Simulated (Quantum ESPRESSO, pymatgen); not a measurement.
# Mo3Os: is the PBEsol cell converged?

A determination of Mo3Os (Journal of Low Temperature Physics 57 529 1984; from the Crystallography Open Database) has the symmetry Pm-3n by its coordinates and, in the standard setting, a = 4.9680 Å; the temperature isn't stated. Of 1 other database entry left by a screen for date, conditions and known doubts (one for each paper, copies merged, outliers from papers on other subjects dropped), 1 agrees within 0.3 % on the edges; its volume differs by +0.1 %. The calculations give a static lattice, without the thermal and zero-point expansion that the measured cell holds, so a cell somewhat smaller than measured can be the better one. Before PBEsol is judged against this, how far do numerical settings move its result?

Calculated with Quantum ESPRESSO 7.5; plane-wave DFT, scalar-relativistic, without spin-orbit coupling; levels PBEsol, program as each step says.

## Step 1: Set-up

It takes space group Pm-3n (No. 223, cubic). The conventional cell has a = 4.968 Å, b = 4.968 Å, c = 4.968 Å, α = 90.00°, β = 90.00°, γ = 90.00°. Mo has 2 Mo at 2.48 Å and 4 Os at 2.78 Å nearest. Nearest to Os lie 12 Mo at 2.78 Å. Farther neighbours are not listed.

## Step 2: PBEsol, the base run (Quantum ESPRESSO, GBRV 1.5 ultrasoft)

PBEsol is the base level; it sets the cell against which the other runs are read. The cutoff is 544 eV.

File pw.in:

```
&control
  calculation = 'vc-relax'
  pseudo_dir = './'
  outdir = './tmp'
  disk_io = 'none'
  tstress = .true.
  tprnfor = .true.
  forc_conv_thr = 3.89e-04
  etot_conv_thr = 1.0e-4
  nstep = 60
/
&system
  ibrav = 0
  nat = 8
  ntyp = 2
  ecutwfc = 40
  ecutrho = 240
  occupations = 'smearing'
  smearing = 'fd'
  degauss = 0.00367
/
&electrons
  conv_thr = 4.0e-08
  mixing_beta = 0.4
  electron_maxstep = 120
/
&ions
/
&cell
  press_conv_thr = 0.15
/
ATOMIC_SPECIES
  Mo 95.950 mo_pbesol_v1.uspp.F.UPF
  Os 190.230 os_pbesol_v1.2.uspp.F.UPF
CELL_PARAMETERS angstrom
  4.96800000 0.00000000 0.00000000
  0.00000000 4.96800000 0.00000000
  0.00000000 0.00000000 4.96800000
ATOMIC_POSITIONS crystal
  Mo 0.25000000 0.00000000 0.50000000
  Mo 0.50000000 0.75000000 0.00000000
  Mo 0.75000000 0.00000000 0.50000000
  Mo 0.50000000 0.25000000 0.00000000
  Mo 0.00000000 0.50000000 0.75000000
  Mo 0.00000000 0.50000000 0.25000000
  Os 0.00000000 0.00000000 0.00000000
  Os 0.50000000 0.50000000 0.50000000
K_POINTS automatic
  7 7 7 0 0 0
```

On the command line:

```sh
> OMP_NUM_THREADS=1 mpirun -n 8 pw.x -nk 8 -in pw.in > pw.x.log
```

The log of the run:

```text
Program PWSCF v.7.5 starts

     This program is part of the open-source Quantum ESPRESSO suite
     for quantum simulation of materials; please cite
         "P. Giannozzi et al., J. Phys.:Condens. Matter 21 395502 (2009);
         "P. Giannozzi et al., J. Phys.:Condens. Matter 29 465901 (2017);
         "P. Giannozzi et al., J. Chem. Phys. 152 154105 (2020);
          URL
     in publications or presentations arising from this work. More details at

     Parallel version (MPI & OpenMP), running on       8 processor cores
     Number of MPI processes:                 8
     Threads/MPI process:                     1

     MPI processes distributed on     1 nodes
     18511 MiB available memory on the printing compute node when the environment starts

     Current dimensions of program PWSCF are:
     Max number of different atomic species (ntypx) = 10
     Max number of k-points (npk) =  40000
     Max angular momentum in pseudopotentials (lmaxx) =  4
     Message from routine setup:
     using ibrav=0 with symmetry is DISCOURAGED, use correct ibrav instead

     K-points division:     npool     =       8
     Subspace diagonalization in iterative solution of the eigenvalue problem:
     a serial algorithm will be used

     G-vector sticks info
     --------------------
     sticks:   dense  smooth     PW     G-vecs:    dense   smooth      PW
     Sum        1685    1117    325                51867    28353    4385

     Using Slab Decomposition

     bravais-lattice index     =            0
     lattice parameter (alat)  =       9.3882  a.u.
     unit-cell volume          =     827.4492 (a.u.)^3
     number of atoms/cell      =            8
     number of atomic types    =            2
     number of electrons       =       116.00
     number of Kohn-Sham states=           70
     kinetic-energy cutoff     =      40.0000  Ry
     charge density cutoff     =     240.0000  Ry
     scf convergence threshold =      4.0E-08
     mixing beta               =       0.4000
     number of iterations used =            8  plain     mixing
     energy convergence thresh.=      1.0E-04
     force convergence thresh. =      3.9E-04
     press convergence thresh. =      1.5E-01
     Exchange-correlation= SLA  PW   PSX  PSC
                           (   1   4  10   8   0   0   0)
     nstep                     =           60

     celldm(1)=   9.388159  celldm(2)=   0.000000  celldm(3)=   0.000000
     celldm(4)=   0.000000  celldm(5)=   0.000000  celldm(6)=   0.000000

     crystal axes: (cart. coord. in units of alat)
               a(1) = (   1.000000   0.000000   0.000000 )
               a(2) = (   0.000000   1.000000   0.000000 )
               a(3) = (   0.000000   0.000000   1.000000 )

     reciprocal axes: (cart. coord. in units 2 pi/alat)
               b(1) = (  1.000000  0.000000  0.000000 )
               b(2) = (  0.000000  1.000000  0.000000 )
               b(3) = (  0.000000  0.000000  1.000000 )

     PseudoPot. # 1 for Mo read from file:
     ./mo_pbesol_v1.uspp.F.UPF
     Pseudo is Ultrasoft + core correction, Zval = 14.0
     Generated by new atomic code, or converted to UPF format
     Using radial grid of  889 points,  6 beta functions with:
                l(1) =   0
                l(2) =   0
                l(3) =   1
                l(4) =   1
                l(5) =   2
                l(6) =   2
     Q(r) pseudized with  6 coefficients,  rinner =    1.000   1.000   1.000
                                                       1.000   1.000

     PseudoPot. # 2 for Os read from file:
     ./os_pbesol_v1.2.uspp.F.UPF
     Pseudo is Ultrasoft + core correction, Zval = 16.0
     Generated by new atomic code, or converted to UPF format
     Using radial grid of  983 points,  8 beta functions with:
                l(1) =   0
                l(2) =   0
                l(3) =   1
                l(4) =   1
[...]
Q(r) pseudized with  8 coefficients,  rinner =    1.150   1.150   1.150
                                                       1.150   1.150   1.150
                                                       1.150

     atomic species   valence    mass     pseudopotential
     Mo               14.00    95.95000     Mo( 1.00)
     Os               16.00   190.23000     Os( 1.00)

     48 Sym. Ops., with inversion, found (24 have fractional translation)

   Cartesian axes

     site n.     atom                  positions (alat units)
         1        Mo     tau(   1) = (   0.2500000   0.0000000   0.5000000  )
         2        Mo     tau(   2) = (   0.5000000   0.7500000   0.0000000  )
         3        Mo     tau(   3) = (   0.7500000   0.0000000   0.5000000  )
         4        Mo     tau(   4) = (   0.5000000   0.2500000   0.0000000  )
         5        Mo     tau(   5) = (   0.0000000   0.5000000   0.7500000  )
         6        Mo     tau(   6) = (   0.0000000   0.5000000   0.2500000  )
         7        Os     tau(   7) = (   0.0000000   0.0000000   0.0000000  )
         8        Os     tau(   8) = (   0.5000000   0.5000000   0.5000000  )

     number of k points=    20  Fermi-Dirac smearing, width (Ry)=  0.0037
     [... k-point list left out ...]

     Dense  grid:    51867 G-vectors     FFT dimensions: (  48,  48,  48)

[...]
Pseudo is Ultrasoft + core correction, Zval = 14.0
     Generated by new atomic code, or converted to UPF format
     Using radial grid of  889 points,  6 beta functions with:
[...]
Q(r) pseudized with  6 coefficients,  rinner =    1.000   1.000   1.000
                                                       1.000   1.000

     PseudoPot. # 2 for Os read from file:
     ./os_pbesol_v1.2.uspp.F.UPF
     Pseudo is Ultrasoft + core correction, Zval = 16.0
     Generated by new atomic code, or converted to UPF format
     Using radial grid of  983 points,  8 beta functions with:
[...]
l(4) =   1
                l(5) =   2
                l(6) =   2
                l(7) =   3
                l(8) =   3
     Q(r) pseudized with  8 coefficients,  rinner =    1.150   1.150   1.150
                                                       1.150   1.150   1.150
                                                       1.150

     atomic species   valence    mass     pseudopotential
     Mo               14.00    95.95000     Mo( 1.00)
     Os               16.00   190.23000     Os( 1.00)

     48 Sym. Ops., with inversion, found (24 have fractional translation)

   Cartesian axes

     site n.     atom                  positions (alat units)
         1        Mo     tau(   1) = (   0.2485583  -0.0000000   0.4971166  )
         2        Mo     tau(   2) = (   0.4971166   0.7456748   0.0000000  )
         3        Mo     tau(   3) = (   0.7456748  -0.0000000   0.4971166  )
         4        Mo     tau(   4) = (   0.4971166   0.2485583   0.0000000  )
         5        Mo     tau(   5) = (  -0.0000000   0.4971166   0.7456748  )
         6        Mo     tau(   6) = (  -0.0000000   0.4971166   0.2485583  )
         7        Os     tau(   7) = (   0.0000000   0.0000000   0.0000000  )
         8        Os     tau(   8) = (   0.4971166   0.4971166   0.4971166  )

     number of k points=    20  Fermi-Dirac smearing, width (Ry)=  0.0037
     [... k-point list left out ...]

     Dense  grid:    50883 G-vectors     FFT dimensions: (  48,  48,  48)

     Smooth grid:    27825 G-vectors     FFT dimensions: (  40,  40,  40)

     Estimated max dynamical RAM per process >     123.64 MB

     Estimated total dynamical RAM >     902.19 MB

     Check: negative core charge=   -0.000003

     Initial potential from superposition of free atoms

     starting charge     114.9941, renormalised to     116.0000

[...]
Starting wfcs are  104 randomized atomic wfcs

[...]
per-process dynamical memory:    87.5 Mb

     Self-consistent Calculation

[...]
total energy              =   -1233.18078653 Ry
[...]
iteration # 11     ecut=    40.00 Ry     beta= 0.40
     Davidson diagonalization with overlap
     ethr =  3.35E-10,  avg # of iterations =  4.0

[...]
total cpu time spent up to now is      100.5 secs

     total energy              =   -1233.18078666 Ry
     estimated scf accuracy    <       0.00000006 Ry

     iteration # 12     ecut=    40.00 Ry     beta= 0.40
     Davidson diagonalization with overlap
     ethr =  4.74E-11,  avg # of iterations =  2.4

[...]
total cpu time spent up to now is      102.2 secs

     total energy              =   -1233.18078666 Ry
     estimated scf accuracy    <       0.00000002 Ry

     iteration # 13     ecut=    40.00 Ry     beta= 0.40
     Davidson diagonalization with overlap
     ethr =  1.49E-11,  avg # of iterations =  2.0

     negative rho (up, down):  2.601E-01 0.000E+00

     total cpu time spent up to now is      103.9 secs

     total energy              =   -1233.18078666 Ry
     estimated scf accuracy    <          3.6E-09 Ry

     iteration # 14     ecut=    40.00 Ry     beta= 0.40
     Davidson diagonalization with overlap
     ethr =  3.13E-12,  avg # of iterations =  3.2

     negative rho (up, down):  2.601E-01 0.000E+00

     total cpu time spent up to now is      105.7 secs

     total energy              =   -1233.18078666 Ry
     estimated scf accuracy    <          5.1E-10 Ry

     iteration # 15     ecut=    40.00 Ry     beta= 0.40
     Davidson diagonalization with overlap
     ethr =  4.38E-13,  avg # of iterations =  4.3

     negative rho (up, down):  2.601E-01 0.000E+00

     total cpu time spent up to now is      107.7 secs

     End of self-consistent calculation
     [... eigenvalues left out ...]
     the Fermi energy is    22.5747 ev

!    total energy              =   -1233.18078666 Ry
     estimated scf accuracy    <          4.7E-11 Ry
     smearing contrib. (-TS)   =      -0.00429268 Ry
     internal energy E=F+TS    =   -1233.17649397 Ry

     The total energy is F=E-TS. E is the sum of the following terms:
     one-electron contribution =    -156.04029638 Ry
     hartree contribution      =     153.35773469 Ry
     xc contribution           =    -190.03939020 Ry
     ewald contribution        =   -1040.45454208 Ry

     convergence has been achieved in  15 iterations

     negative rho (up, down):  2.601E-01 0.000E+00

     Forces acting on atoms (cartesian axes, Ry/au):

[...]
atom    4 type  1   force =     0.00000000   -0.00000000    0.00000000
     atom    5 type  1   force =     0.00000000    0.00000000   -0.00000000
     atom    6 type  1   force =     0.00000000    0.00000000    0.00000000
     atom    7 type  2   force =     0.00000000    0.00000000    0.00000000
     atom    8 type  2   force =     0.00000000    0.00000000    0.00000000

     Total force =     0.000000     Total SCF correction =     0.000000

     Computing stress (Cartesian axis) and pressure

     negative rho (up, down):  2.601E-01 0.000E+00
          total   stress  (Ry/bohr**3)                   (kbar)     P=        0.31
   0.00000214   0.00000000   0.00000000            0.31        0.00        0.00
   0.00000000   0.00000214   0.00000000            0.00        0.31        0.00
   0.00000000   0.00000000   0.00000214            0.00        0.00        0.31

     Message from routine punch:
     Nothing written, as per user request (disk_io='none')

     [... timings left out ...]
=------------------------------------------------------------------------------=
   JOB DONE.
=------------------------------------------------------------------------------=
```

It took 1.8 min on 8 MPI ranks of Arm Neoverse V1, shared host; peak memory 1.4 GiB.

Relaxation path:

```
step  energy less that of the first step (eV)  largest force (eV/Å)  volume (Å³)
   1                                   0.0000                0.0000       122.62
   2                                  -0.0248                0.0000       119.41
   3                                  -0.0346                0.0000       120.53
   4                                  -0.0346                0.0000       120.51
   5                                  -0.0333                0.0000       120.51
```

```
conventional cell, symmetrised  before  after  change
                         a (Å)   4.968  4.939  -0.6 %
                         b (Å)   4.968  4.939  -0.6 %
                         c (Å)   4.968  4.939  -0.6 %
              volume (Å³/atom)   15.33  15.06  -1.7 %
```

The relaxed structure:

```cif
data_structure
_symmetry_space_group_name_H-M 'P 1'
_symmetry_Int_Tables_number 1
_cell_length_a 4.9394
_cell_length_b 4.9394
_cell_length_c 4.9394
_cell_angle_alpha 90.000
_cell_angle_beta 90.000
_cell_angle_gamma 90.000
_cell_volume 120.51
loop_
_atom_site_label
_atom_site_type_symbol
_atom_site_fract_x
_atom_site_fract_y
_atom_site_fract_z
_atom_site_occupancy
Mo1 Mo 0.25000 0.00000 0.50000 1
Mo2 Mo 0.50000 0.75000 0.00000 1
Mo3 Mo 0.75000 0.00000 0.50000 1
Mo4 Mo 0.50000 0.25000 0.00000 1
Mo5 Mo 0.00000 0.50000 0.75000 1
Mo6 Mo 0.00000 0.50000 0.25000 1
Os7 Os 0.00000 0.00000 0.00000 1
Os8 Os 0.50000 0.50000 0.50000 1
```

Quantum ESPRESSO ends a cell relaxation with one calculation on a basis chosen anew, whose energy isn't comparable with those of the walk. The program keeps the symmetry of the start, so no distortion to lower symmetry was tested.

Conventional cell: a = 4.9394 Å (-0.58 %); volume 15.063 Å³ an atom.

PBEsol: volume error -1.7 %.

## Step 3: PBEsol, k-mesh 4×4×4

This run takes the base input with another k-mesh, to see whether the cell has converged in Brillouin-zone sampling.

pw.in: that of step 2 with these lines changed.

```diff
@@ -48,2 +48,2 @@
 K_POINTS automatic
-  7 7 7 0 0 0
+  4 4 4 0 0 0
```

The log of the run:

```text
[banner, memory and clock lines left out]
Program PWSCF v.7.5 starts

          URL

     Message from routine setup:
     using ibrav=0 with symmetry is DISCOURAGED, use correct ibrav instead

     G-vector sticks info

     bravais-lattice index     =            0
     lattice parameter (alat)  =       9.3882  a.u.
     unit-cell volume          =     827.4492 (a.u.)^3
     number of atoms/cell      =            8
[...]
Computing stress (Cartesian axis) and pressure

     negative rho (up, down):  2.601E-01 0.000E+00
          total   stress  (Ry/bohr**3)                   (kbar)     P=        0.25
[...]
0.00000000   0.00000170   0.00000000            0.00        0.25        0.00
   0.00000000   0.00000000   0.00000170            0.00        0.00        0.25

     Message from routine punch:
     Nothing written, as per user request (disk_io='none')

     [... timings left out ...]
[key lines of the parts left out:]
!    total energy              =   -1233.15630657 Ry
the Fermi energy is    22.5553 ev
convergence has been achieved in  15 iterations
```

Wall time 82 s (8 MPI ranks); peak memory 1.3 GiB.

Conventional cell: a = 4.9439 Å (-0.49 %); volume 15.105 Å³ an atom.

PBEsol, k-mesh 4×4×4: volume error -1.4 %, against -1.7 % for PBEsol; the edges move by 0.09 % at most.

## Step 4: PBEsol, cutoff 735 eV

This run takes the base input with another plane-wave cutoff, for wavefunctions and density alike. Stress converges more slowly with the basis than energy does, so cells feel a low cutoff first.

pw.in: that of step 3 with these lines changed.

```diff
@@ -15,4 +15,4 @@
   ntyp = 2
-  ecutwfc = 40
-  ecutrho = 240
+  ecutwfc = 54
+  ecutrho = 324
   occupations = 'smearing'
@@ -48,2 +48,2 @@
 K_POINTS automatic
-  4 4 4 0 0 0
+  7 7 7 0 0 0
```

The log of the run:

```text
[banner, memory and clock lines left out]
Program PWSCF v.7.5 starts

          URL

     Message from routine setup:
     using ibrav=0 with symmetry is DISCOURAGED, use correct ibrav instead

     G-vector sticks info

     bravais-lattice index     =            0
     lattice parameter (alat)  =       9.3882  a.u.
     unit-cell volume          =     827.4492 (a.u.)^3
     number of atoms/cell      =            8
[...]
Computing stress (Cartesian axis) and pressure

     negative rho (up, down):  2.495E-01 0.000E+00
          total   stress  (Ry/bohr**3)                   (kbar)     P=       -0.20
[...]
0.00000000  -0.00000139   0.00000000            0.00       -0.20        0.00
   0.00000000   0.00000000  -0.00000139            0.00        0.00       -0.20

     Message from routine punch:
     Nothing written, as per user request (disk_io='none')

     [... timings left out ...]
[key lines of the parts left out:]
!    total energy              =   -1233.18853964 Ry
the Fermi energy is    22.5717 ev
convergence has been achieved in  15 iterations
```

Wall time 3 min (8 MPI ranks); peak memory 1.9 GiB.

Conventional cell: a = 4.9395 Å (-0.57 %); volume 15.065 Å³ an atom.

PBEsol, cutoff 735 eV: volume error -1.7 %, against -1.7 % for PBEsol; the edges move by 0.00 % at most.

(Part 1 of 2 ends here.)

[Logs are printed without paths, hosts, clocks, repeated set-up lines and the standing remarks that a program may print on its own settings, such as how far it seeks lower states.]

[Hosts, paths, dates, database ids (printed as entryN), source tags and the programs' standing remarks are cut or masked in the printed files.]

[Quantum ESPRESSO's closing line is left out.]
